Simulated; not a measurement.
# PtCu3: spectral function in the small cell's zone, part 2 of 2

How much of the parent's band structure survives the superstructure in PtCu3? Spin–orbit coupling is left out of the bands unless a step names it.

DFT, r2SCAN, plane-wave PAW, default files, scalar-relativistic.

So far: The starting structure; Effective bands.

### Step 2. Effective bands (continued)

Maxima picked by a test of local sharpness, so broad peaks and shoulders can be missing; peaks within 0.45 eV of a curve's cut are left out. Valence peaks, by row:

```csv
photon energy (eV),binding energy (eV),height (% of the maximum within 13 eV),main shell,its share (%)
21.2,4.15,78.51,Pt 5d,79.43
21.2,2.65,77.36,Cu 3d,62.12
21.2,1.3,100,Pt 5d,64.41
60,4.15,59.83,Pt 5d,53.27
60,2.6,100,Cu 3d,85.33
60,1.35,95.71,Cu 3d,66.47
1254,4.15,67.52,Pt 5d,60.63
1254,2.6,97.84,Cu 3d,79.89
1254,1.3,100,Cu 3d,57.12
1487,4.15,72.23,Pt 5d,68.41
1487,2.6,89.75,Cu 3d,73.59
1487,1.3,100,Pt 5d,51.04
5415,4.15,92.93,Pt 5d,91.7
5415,2.65,54.77,Pt 5d,71.81
5415,1.2,100,Pt 5d,89.66
```

Shapes are the site's partial DOS without matrix elements, which overweights lines from ligand s bands. Table of intensity by emission energy less the core level's binding energy, zero at the Fermi level; read off at these points; values in % of the unpolarised maximum:

```csv
emission energy less the core level's binding energy (eV),Pt L-beta5,Cu L-alpha
-10.50,17.9,0.728
-10.00,20.4,0.842
-9.50,23.4,0.988
-9.00,27.0,1.18
-8.50,31.5,1.44
-8.00,36.8,1.82
-7.50,43.2,2.37
-7.00,50.7,3.23
-6.50,59.3,4.68
-6.00,68.5,7.49
-5.50,77.7,12.8
-5.00,86.1,19.9
-4.50,92.9,30.3
-4.00,97.4,40.2
-3.50,99.6,51.9
-3.12,100.0,73.5
-3.00,99.9,81.1
-2.50,98.7,99.8
-2.42,98.4,99.9
-2.00,96.1,94.1
-1.50,92.0,79.9
-1.00,85.9,59.8
-0.50,78.0,31.9
0.00,68.8,14.9
0.50,59.4,7.10
1.00,50.5,4.42
```

Window up to 12.0 eV. Shell moments, by row:

```csv
element,shell,occupied states an atom,centre of occupied part (eV),rms width of occupied part (eV),centre up to the window's top (eV),rms width up to the window's top (eV)
Pt,6s,1.041,-5.305,2.241,-0.6179,5.739
Pt,6p*,0.1678,-2.73,1.732,6.986,4.162
Pt,5d,9.262,-3.046,1.671,-2.615,2.366
Cu,4s,0.9311,-4.824,2.449,0.5759,5.983
Cu,4p*,0.146,-2.512,1.571,7.101,4.023
Cu,3d,9.77,-2.498,1.148,-2.391,1.39
```

The spectra weight each projected shell by its atomic cross section (Dirac–Hartree–Slater) and angular factor, for linear light with the analyser at 0° from the polarisation. Broadening, on top of any smearing of the DOS itself: a Gaussian of 0.3 eV and a Lorentzian of 0.05 eV plus 0.08 times the binding energy (full widths), Fermi edge at 300 K. Curves are cut 10 eV under the photon energy, above any shell that the free atom's threshold puts out of reach, or at the lower edge of the window: 10.9 eV at 21.2 eV, 10.9 eV at 60 eV, 10.9 eV at 1253.6 eV, 10.9 eV at 1486.7 eV and 10.9 eV at 5414.7 eV. A star in tables and legends marks shells that hold the states left over by the projection (1.3 % of the filled ones), a stand-in for orbitals that the files don't project on. Dipole terms alone, which is rough above 3 keV; no background, satellites or final-state effects.

Share of each shell in the spectrum's area (%), by photon energy:

```csv
shell,21.2 eV,60 eV,1253.6 eV,1486.7 eV,5414.7 eV
Pt 6s,0.2,0.0,0.7,0.8,3.1
Pt 5d,63.4,33.9,40.7,49.1,82.4
Cu 4s,0.4,0.4,2.1,2.4,5.6
Cu 3d,35.6,65.7,56.4,47.5,8.7
```

States with weight above 0.08 nearest the zero at Γ of the zone, within the window kept, -8.8 to 3.9 eV (levels that the program groups as degenerate share a row):

```csv
E (eV),"weight, total"
-5.58,0.08
-4.70,0.17
-2.73,2.60
-1.84,1.63
-0.72,0.18
-0.11,0.27
```

States with weight above 0.08 nearest the zero at X of the zone, within the window kept, -8.8 to 3.9 eV (levels that the program groups as degenerate share a row):

```csv
E (eV),"weight, total"
-5.58,0.64
-4.70,0.94
-4.44,0.33
-2.73,0.14
-1.84,0.12
-1.41,0.33
-1.24,1.00
-0.72,0.61
-0.11,0.91
2.03,0.99
```

States with weight above 0.08 nearest the zero at U of the zone, within the window kept, -8.8 to 3.9 eV (levels that the program groups as degenerate share a row):

```csv
E (eV),"weight, total"
-4.07,0.55
-2.64,0.19
-2.40,0.87
-2.07,0.09
-1.74,0.57
-1.48,0.34
-1.25,0.11
-1.16,0.24
-0.75,0.52
1.59,0.12
```

States with weight above 0.08 nearest the zero at K of the zone, within the window kept, -8.8 to 3.9 eV (levels that the program groups as degenerate share a row):

```csv
E (eV),"weight, total"
-4.07,0.55
-2.64,0.19
-2.40,0.87
-2.07,0.09
-1.74,0.57
-1.48,0.34
-1.25,0.11
-1.16,0.24
-0.75,0.52
1.59,0.12
```

At this lattice the functional leaves a pressure of -3.9 GPa, which narrows the bands against the functional's own equilibrium. At the Fermi level the DOS is 1.56 states/eV a cell, and on the broadened curves Cu 3d holds 36 % of the total there.

### Step 3. Summary of results

```
least gap of the main run, on its meshes and path                                                       : under 0.05 eV or none
weight of the stored levels near the edges (6 eV each way at most) held by levels of under half a state : 40 %, in 12.8 levels a point
strongest listed peak within 13 eV of the zero, at 1486.7 eV                                            : 1.3 eV binding, mostly Pt 5d
strongest listed peak within 13 eV of the zero, at 21.2 eV                                              : 1.3 eV binding, mostly Pt 5d
Pt 5d centre of the filled part                                                                         : -3.05 eV (9.3 states an atom)
```

In words: In PtCu3, 42 % of the unfolded weight of the stored levels near the edges (6 eV each way at most) lies in levels of weight 0.8 or more, which follow one band of the small cell, and 40 % in levels under 0.5; close or degenerate levels can share a band's weight without a visible splitting, and the cell has no clear gap on its mesh. At 21.2 eV the valence spectrum has its highest listed peaks within 10.5 eV at 1.3 eV (Pt 5d), 2.6 eV (Cu 3d) and 4.2 eV (Pt 5d). At 1486.7 eV the valence spectrum has its highest listed peaks within 10.5 eV at 1.3 eV (Pt 5d), 2.6 eV (Cu 3d) and 4.2 eV (Pt 5d). The shell named is the one with most of the intensity, cross sections included, not always the one with most states there. Spin–orbit coupling is left out, which matters for the heavy atoms here. The small cell is a construct: the lattice that results if the sites told apart by the superstructure are taken as alike. No such crystal need exist. Point labels of the unfolded spectra are those of the small cell's ideal zone; band tables of other cells use their own zones, and a strained cell shifts the points a little. In an ordered cell, fractional weights come from the new period, which folds the small cell's bands onto each other and mixes them.

Cost of the run (SCF, states at listed k-points, bands and DOS, r2SCAN, Cu3Pt, 4 atoms, k-mesh 10×10×10, cutoff 500 eV, dense mesh 14×14×14): 9.9 s of wall time on 4 threads of AMD EPYC 7R13 (Zen 3), shared host.

[Logs are printed without paths, hosts, clocks, repeated set-up lines and the standing remarks that a program may print on its own settings, such as how far it seeks lower states.]

[Hosts, paths, dates, database ids (printed as entryN), source tags and the programs' standing remarks are cut or masked in the printed files.]

[Maps of the electrostatic potential energy from the program leave out the sawtooth potential of an applied field or a dipole correction, so their vacuum need not be flat; work functions include it.]
